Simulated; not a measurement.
## Selenium (P3_121, 3 atoms a cell): spin-orbit coupling beyond the local functionals

Aim: the spin-orbit change of the gap of Selenium (P3_121, 3 atoms a cell).

Calculated with the unnamed code; density functionals with and without spin-orbit coupling, plane waves, PAW.

**What was measured.**

- Gap 1.68 eV: quasiparticle gap from dI/dV; STS; 78 K; film (ultrathin trigonal Se film on Te film) (“Selenium / Tellurium Two-Dimensional Structures: from Isovalent Se Dopants in Te to Atomically Thin Se Films”, 2023, arxiv:2307.02723).

- Gap 1.95 ± 0.04 eV: optical gap from Tauc plot, consistent with EQE derivative; UV-vis absorption; film (evaporated film annealed at 200 C for 2 min) (“Ultrathin high band gap solar cells with improved efficiencies from the world’s oldest photovoltaic material”, 2017, pmc:5613033).

## Step 1: Set-up

The structure is trigonal, space group P3_121 (No. 152). The conventional cell has a = 4.366 Å, b = 4.366 Å, c = 4.954 Å, α = 90.00°, β = 90.00°, γ = 120.00°. Nearest to Se lie 2 Se at 2.37 Å.

The cell and positions come from the Crystallography Open Database and are kept as given unless a step says otherwise.

## Step 2: HSE06, 6×6×2 mesh

This step: DFT, HSE06, plane waves, PAW; PAW set soft_1.

input.yaml

```yaml
crystal:
  lattice:
    - [4.3662, 0.0, 0.0]
    - [-2.1831, 3.781240118, 0.0]
    - [0.0, 0.0, 4.9536]
  atoms:
    - { symbol: Se, position: [0.2254, 0.0, 0.3333333333] }
    - { symbol: Se, position: [0.0, 0.2254, 0.6666666667] }
    - { symbol: Se, position: [0.7746, 0.7746, 0.0] }
kpoints:
  mp_grid: { grid: [6, 6, 2] }
  band_path:
    path:
      - [0.0, 0.0, 0.0]
      - [0.5, 0.0, 0.0]
      - [0.33333333, 0.33333333, 0.0]
      - [0.0, 0.0, 0.5]
      - [0.5, 0.0, 0.5]
      - [0.33333333, 0.33333333, 0.5]
      - [0.349999997, 0.299999997, 0.5]
    npoints: 1
hamiltonian:
  xc: hse06
  pseudopotentials: { kind: paw, paw: { folder: soft_1 } }
scf:
  occupations: { method: fixed }
  n_extra_bands: 5
output:
  eigenvalues: true
```

Started as:

```console
dft run input.yaml --threads 3 --pin off --max-ram 92160MiB --backend cuda --events-out ev --progress --plain --runs-dir out --devices 1 --max-vram 13GiB
```

Numbers of over 12 decimals in the logs are rounded to 6 here.

Output:

```text
scf.n_extra_bands = 5 over 24 filled bands (N_el = 48.0): the run solves 29 bands
exact exchange: scf.exx.singularity resolves to wigner_seitz, which cuts the screened interaction at the faces of the exchange supercell's Wigner-Seitz cell, so that each pair interacts once, at the shortest of its separations (the periodic images that this leaves out come, for a point-like exchange hole, to about 0.003 eV on a filled level). The cut falls within the interaction's reach, and what an exchange supercel [...]
GPUs: using 1 of 1 available (devices: 1).
Engine: dft, x86_64-unknown-linux-gnu
Pseudopotentials: kind: paw
Pseudopotential: Se, paw, valence charge 16, recommended cutoff 420 eV (normal), soft_1/Se.paw
Functional definition: HSE06
  parameter a = 0.25
  parameter omega = 0.11/bohr
  exchange = pbe_x - a*pbe_x_sr(omega) + a*exact_x_sr(omega)
  correlation = pbe_c
davidson cushion auto → on  (no smearing: the cushion is to keep the highest requested band from converging to the state above it; pin scf.eigensolver.cushion to override)
device memory: the entry about to start is reckoned to put 0.8 GiB on a device that reports 42.0 GiB free (of which the cap on the GPU budget leaves the run 13.0 GiB)
GPU FFT provider: cuFFT
GPU libraries: cuBLAS 13.8.2, cuFFT 12.4.0, cuSOLVER 12.3.4
Crystal: 3 atoms, lattice volume = 81.782 Å³
Basis set: ecut = 420 eV, 1583 PW (Γ)
Bands: 29, of which v1, the nominal top of the filled ones, is band 24 counted from 1 (23 counted from 0)
Symmetry: 6 space group operations
Space group: P3121 (ITA 152), of the structure as read, at distance tolerance 4.3e-5 Å
k-points: 14 of 72 (time reversal used)
Non-local potential: Se, projectors of the file, l = 0: 2, l = 1: 2, l = 2: 3, l = 3: 1
PAW form: soft (Blöchl's): semilocal exchange-correlation on the pseudo side does not see the compensation charge
PAW frozen core: Se, regenerated for the run's functional, and the local potential with it (the file was generated under x = pbe(κ = 0.804, μ = 0.219515), c = pbe(β = 0.066725))
PAW one-centre angular grid: Se, 590 points (default); XC on 64 Gauss nodes
Initial density: superposition of atomic densities (chi_scale 0.1, normalization cell)
Initial wavefunctions: pseudopotential atomic-orbital guess
GPU buffer pool allocated for 32400 grid points (all kernels)
GPU transforms: local potential and band sums: pruned to the plane-wave sphere, on 30×30×36
Functional: x = pbe(κ = 0.804, μ = 0.219515), c = pbe(β = 0.066725), warm-up for x = pbe(κ = 0.804, μ = 0.219515) + 0.25 (exact − pbe) at short range (hse, ω = 0.207870 Å⁻¹), c = pbe(β = 0.066725); HSE06 as pw.x's `hse` composes it (authors' and Libxc's form: `xc: wpbeh`)
iter 1 solved again at ethr=9.01e-4 eV; its pass at ethr=1.00e-1 eV (dr2=4.32e-1 eV) is discarded
[...]
Frozen-core exchange: fock
SCF iter   1: F=—  HF=-16411.373957 eV  |F-HF|=—  |Δ(HF+E_count)|=         —  Δρ=7.31e-5  dr2=2.20e-6  ethr=4.27e-6  ⟨swp⟩=2.0  Hψ=896  notcnv=0
preconditioner: auto → none  [insulator: Δε(μ)=1.788 eV  Ē_g=11.824 eV  n_scr=20 (ndim 8)  ℏωp=17.4 eV  f_vac=0.100]
SCF iter   2: F=—  HF=-16411.373960 eV  |F-HF|=—  |Δ(HF+E_count)|=   2.75e-6  Δρ=2.86e-5  dr2=4.30e-7  ethr=4.21e-9  ⟨swp⟩=4.0  Hψ=1679  notcnv=0
SCF iter   3: F=—  HF=-16411.373960 eV  |F-HF|=—  |Δ(HF+E_count)|=   1.38e-7  Δρ=1.06e-5  dr2=2.17e-7  ethr=5.16e-10  ⟨swp⟩=3.0  Hψ=1302  notcnv=0
SCF iter   4: F=-16411.373960 eV  HF=-16411.373960 eV  |F-HF|=5.25e-8  |Δ(HF+E_count)|=   9.37e-7  Δρ=6.41e-6  dr2=1.57e-8  ethr=1.01e-10  ⟨swp⟩=4.6  Hψ=1428  notcnv=0
SCF 3 converged in 4 iterations: F = -16411.373960 eV  dr2 = 1.57e-8
hybrid outer 2: dexx = +1.423e-6 eV, tail = 2.61e-7 eV, Δε = 4.62e-3 eV (about 3.57e-4 eV left of the loop's levels)
device memory: the entry about to start is reckoned to put 0.5 GiB on a device that reports 34.8 GiB free (of which the cap on the GPU budget leaves the run 13.0 GiB)
NSCF: frozen V_eff on 7 k-points
hybrid SCF converged: 2 outer / 10 inner (+5 warm-up), last move |dexx| = 1.42e-6 eV, tail = 2.61e-7 eV
Stability not checked: this state was not tested for a lower state beside it, because the functional holds exact exchange (a hybrid, or Hartree-Fock), whose exchange loop this test does not read (fock_operator; see scf.lower_state_search)
Free energy (F): -16411.373961 eV
Frozen-core exchange: fock
Harris-Foulkes:  -16411.373961 eV  (|F-HF|=5.25e-8)
Internal energy: -16411.373961 eV  (E = F + TS)
E sigma→0 (E₀):  -16411.373961 eV
Fermi energy:    6.066971 eV
--- Per-component energies (eV) ---
  E_band       = -1393.504528
  E_kinetic    = 327.157594
  E_local      = -8414.772140  (includes V_loc(G=0)·N_el)
  E_nonlocal   = -1064.809965
  E_hartree    = 4368.500704
  E_xc         = -205.403138
  E_vxc        = -216.262094  (∫ρ·V_xc dr)
  E_exx        = -204.186099  (= α·E_x^exact, valence–valence)
  E_paw        = -6233.072229  (= ΣΔE_a)
  E_vpaw       = -353.442687  (= ΣTr[D̂ρ^β])
  E_aug_tail   = -0.001119  (compensation charges beyond the density's cutoff)
  E_ewald      = -4981.574654
  E_core_change = -3.212914  (= ΣΔE_core)
  E_smearing   = -0.000000  (= −TS)
  E_closure    = -0.000000  (closes the sum)
  Σ components = -16411.373961   (vs F -16411.373961, Δ=0.00e0)
--- Band table (eV; the first three rows and the last of 14) ---
  k-point 0: bands = [... 20 lower, 1.9942, 3.6741, 3.6741, 5.4463, 8.7757, 8.7757, 9.0526, 13.0959, ... 1 higher]
  k-point 1: bands = [... 20 lower, 2.3935, 4.2515, 4.2515, 4.6587, 8.0042, 8.0042, 8.0764, 13.1922, ... 1 higher]
  k-point 2: bands = [... 20 lower, 2.1909, 3.7487, 4.1611, 5.2467, 8.6566, 8.7637, 9.3343, 13.0001, ... 1 higher]
  k-point 13: bands = [... 20 lower, 0.6029, 4.8545, 5.7841, 5.7841, 7.8551, 9.6488, 9.6488, 13.5560, ... 1 higher]
```

It took 25 s on 1 × NVIDIA H100 80GB HBM3 (shared by 6 runs) with 3 threads of AMD EPYC 7R13 (Zen 3), shared host; peak memory 1.2 GiB.

In the SCF lines HF is the Harris–Foulkes energy and dr2 the Hartree energy of the density residual, in eV; the loop may stop once dr2 is under the threshold and the program's other checks hold. Hψ counts applications of the Hamiltonian.

Numbers from this step:

```
gap                     : 1.788 eV
valence top at          : L
conduction bottom at    : H
least direct gap        : 2.017 eV
exact-exchange fraction : 0.25
```

The gap is indirect, with the least direct gap 0.23 eV higher.

## Step 3: HSE06+SOC, 6×6×2 mesh

Spin-orbit coupling can split or shift the edges; a non-collinear run measures by how much.

This step: DFT, HSE06 with spin-orbit coupling, plane waves, PAW; PAW set soft_1.

Edit input.yaml of step 2 so:

```diff
@@ -23,6 +23,9 @@
   xc: hse06
-  pseudopotentials: { kind: paw, paw: { folder: soft_1 } }
+  pseudopotentials: { kind: paw_fr, paw: { folder: soft_1 } }
 scf:
   occupations: { method: fixed }
-  n_extra_bands: 5
+  n_extra_bands: 10
+magnetization:
+  noncollinear: true
+  spin_orbit: true
 output:
```

Output:

```text
[...]
GPUs: using 1 of 1 available (devices: 1).
[...]
non-collinear run that drives no moment, with spin-orbit: no starting moment large enough to seed its density (crystal.atoms[].spin), no starting occupations that ask for one, no magnetisation constraint and no magnetic field, so the semilocal B_xc is pinned to zero
[...]
GPU FFT provider: cuFFT
GPU libraries: cuBLAS 13.8.2, cuFFT 12.4.0, cuSOLVER 12.3.4
Crystal: 3 atoms, lattice volume = 81.782 Å³
Basis set: ecut = 420 eV, 1583 PW (Γ)
Bands: 58, of which v1, the nominal top of the filled ones, is band 48 counted from 1 (47 counted from 0)
Symmetry: 6 space group operations + 6 with time reversal
[...]
k-points: 14 of 72 (time reversal used)
Projection manifold: j_resolved (fully-relativistic pseudo-atomic orbitals)
[...]
GPU buffer pool allocated for 32400 grid points (all kernels)
[...]
SCF iter   5: F=-16407.658692 eV  HF=-16407.658694 eV  |F-HF|=1.73e-6  |Δ(HF+E_count)|=   5.03e-5  Δρ=1.06e-4  dr2=5.96e-6  dr2_m=0.00e0 (ungated)  ethr=2.63e-7  |M|=0.00e0 ∫|m|=0.00e0 μB  |m|>n=0.0e0 m-floor=0.0e0 τ_xc=0.0e0  ⟨swp⟩=4.0  Hψ=2197  notcnv=0
SCF 1 stopped early in 5 iterations: F = -16407.658692 eV  dr2 = 5.96e-6
[...]
GPU FFT provider: cuFFT
GPU libraries: cuBLAS 13.8.2, cuFFT 12.4.0, cuSOLVER 12.3.4
Projection manifold: j_resolved (fully-relativistic pseudo-atomic orbitals)
[...]
GPU buffer pool allocated for 32400 grid points (all kernels)
[...]
Frozen-core exchange: fock
SCF iter   1: F=—  HF=-16408.957369 eV  |F-HF|=—  |Δ(HF+E_count)|=         —  Δρ=5.07e-3  dr2=1.14e-2  dr2_m=0.00e0 (ungated)  ethr=1.24e-7  |M|=0.00e0 ∫|m|=0.00e0 μB  |m|>n=0.0e0 m-floor=0.0e0 τ_xc=0.0e0  β_m=0.30  ⟨swp⟩=8.1  Hψ=4491  notcnv=0
[...]
SCF iter   6: F=-16408.957295 eV  HF=-16408.957300 eV  |F-HF|=4.20e-6  |Δ(HF+E_count)|=   2.94e-4  Δρ=1.32e-4  dr2=1.01e-5  dr2_m=0.00e0 (ungated)  ethr=8.20e-9  |M|=0.00e0 ∫|m|=0.00e0 μB  |m|>n=0.0e0 m-floor=0.0e0 τ_xc=0.0e0  ⟨swp⟩=4.0  Hψ=3348  notcnv=0
SCF 2 stopped early in 6 iterations: F = -16408.957295 eV  dr2 = 1.01e-5
hybrid outer 1: dexx = +1.722e-2 eV, tail = 4.07e-4 eV
GPU FFT provider: cuFFT
GPU libraries: cuBLAS 13.8.2, cuFFT 12.4.0, cuSOLVER 12.3.4
Projection manifold: j_resolved (fully-relativistic pseudo-atomic orbitals)
GPU buffer pool allocated for 32400 grid points (all kernels)
[...]
Frozen-core exchange: fock
SCF iter   1: F=—  HF=-16408.957786 eV  |F-HF|=—  |Δ(HF+E_count)|=         —  Δρ=7.42e-5  dr2=2.12e-6  dr2_m=0.00e0 (ungated)  ethr=4.24e-6  |M|=0.00e0 ∫|m|=0.00e0 μB  |m|>n=0.0e0 m-floor=0.0e0 τ_xc=0.0e0  β_m=0.30  ⟨swp⟩=2.0  Hψ=1792  notcnv=0
[...]
SCF iter   4: F=-16408.957789 eV  HF=-16408.957789 eV  |F-HF|=1.51e-8  |Δ(HF+E_count)|=   9.28e-7  Δρ=6.25e-6  dr2=1.47e-8  dr2_m=0.00e0 (ungated)  ethr=1.33e-10  |M|=0.00e0 ∫|m|=0.00e0 μB  |m|>n=0.0e0 m-floor=0.0e0 τ_xc=0.0e0  ⟨swp⟩=4.4  Hψ=2743  notcnv=0
SCF 3 converged in 4 iterations: F = -16408.957789 eV  dr2 = 1.47e-8
[...]
NSCF: frozen V_eff on 7 k-points
[...]
Magnetization: |M| = 0.0000 μB,  M = (+0.0000, +0.0000, +0.0000) μB
Absolute magnetization: 0.0000 μB (∫|m|)
  site 0: m = (+0.0000, +0.0000, +0.0000) μB, |m| = 0.0000 μB  (R = 0.98 Å)
  site 1: m = (+0.0000, +0.0000, +0.0000) μB, |m| = 0.0000 μB  (R = 0.98 Å)
  site 2: m = (+0.0000, +0.0000, +0.0000) μB, |m| = 0.0000 μB  (R = 0.98 Å)
Free energy (F): -16408.957789 eV
Frozen-core exchange: fock
[...]
Internal energy: -16408.957789 eV  (E = F + TS)
E sigma→0 (E₀):  -16408.957789 eV
Fermi energy:    6.084353 eV
[...]
--- Band table (eV; the first three rows and the last of 14) ---
  k-point 0: bands = [... 44 lower, 3.6899, 3.6899, 5.4425, 5.4425, 8.6875, 8.6875, 8.8448, 8.8448, ... 6 higher]
  k-point 1: bands = [... 44 lower, 4.3041, 4.3041, 4.6614, 4.6614, 7.9642, 7.9642, 7.9815, 7.9815, ... 6 higher]
  k-point 2: bands = [... 44 lower, 4.1575, 4.1626, 5.2407, 5.2538, 8.6244, 8.6868, 8.7410, 8.8020, ... 6 higher]
  k-point 13: bands = [... 44 lower, 5.6845, 5.6845, 5.9008, 5.9253, 7.8515, 7.8515, 9.5716, 9.6056, ... 6 higher]
```

Wall time 80 s (1 × NVIDIA H100 80GB HBM3 (shared by 6 runs) with 3 threads); peak memory 1.9 GiB; 2.5 min of CPU time.

This step gave:

```yaml
gap: 1.767 eV
valence_top_at: L
conduction_bottom_at: H
least_direct_gap: 1.926 eV
exact_exchange_fraction: 0.25
```

The gap stands −0.02 eV against HSE06.

## Step 4: Together

Times are wall times on 1 × NVIDIA H100 80GB HBM3 (shared by 6 runs) with 3 threads of AMD EPYC 7R13 (Zen 3), shared host, good to a factor of about two.

```
level  gap (eV)  with coupling (eV)  change (eV)  time  with coupling
HSE06      1.79                1.77        −0.02  25 s           80 s
```

## Step 5: Summary of results

```
HSE06     : 1.79 eV
HSE06+SOC : 1.77 eV
```

Spin-orbit coupling changes the gap by −0.02 eV and the least direct gap by −0.09 eV. Against experiment, by HSE06+SOC: the gap of 1.77 eV lies +0.09 eV from the measured 1.68 eV (electronic, 78 K, 2023); the gap of 1.77 eV lies −0.18 eV from the measured 1.95 ± 0.04 eV (optical, 2017). An exciton line or allowed optical edge lies below the quasiparticle gap by the binding energy; a forbidden edge can push the onset above it. The lattice is static and excitons are left out.

[Paths, hosts, dates, memory and timing lines, banners, echoed tables and standing remarks are left out of the program output.]

[Logs are printed without paths, hosts, clocks, repeated set-up lines and the standing remarks that a program may print on its own settings, such as how far it seeks lower states.]

[Runs of the session that timed out or met a known fault of the program may be left out.]

[Cells called generated may have been cut or substituted from an entry of the Crystallography Open Database or the Materials Project.]

[Hosts, paths, dates, database ids (printed as entryN), source tags and the programs' standing remarks are cut or masked in the printed files.]
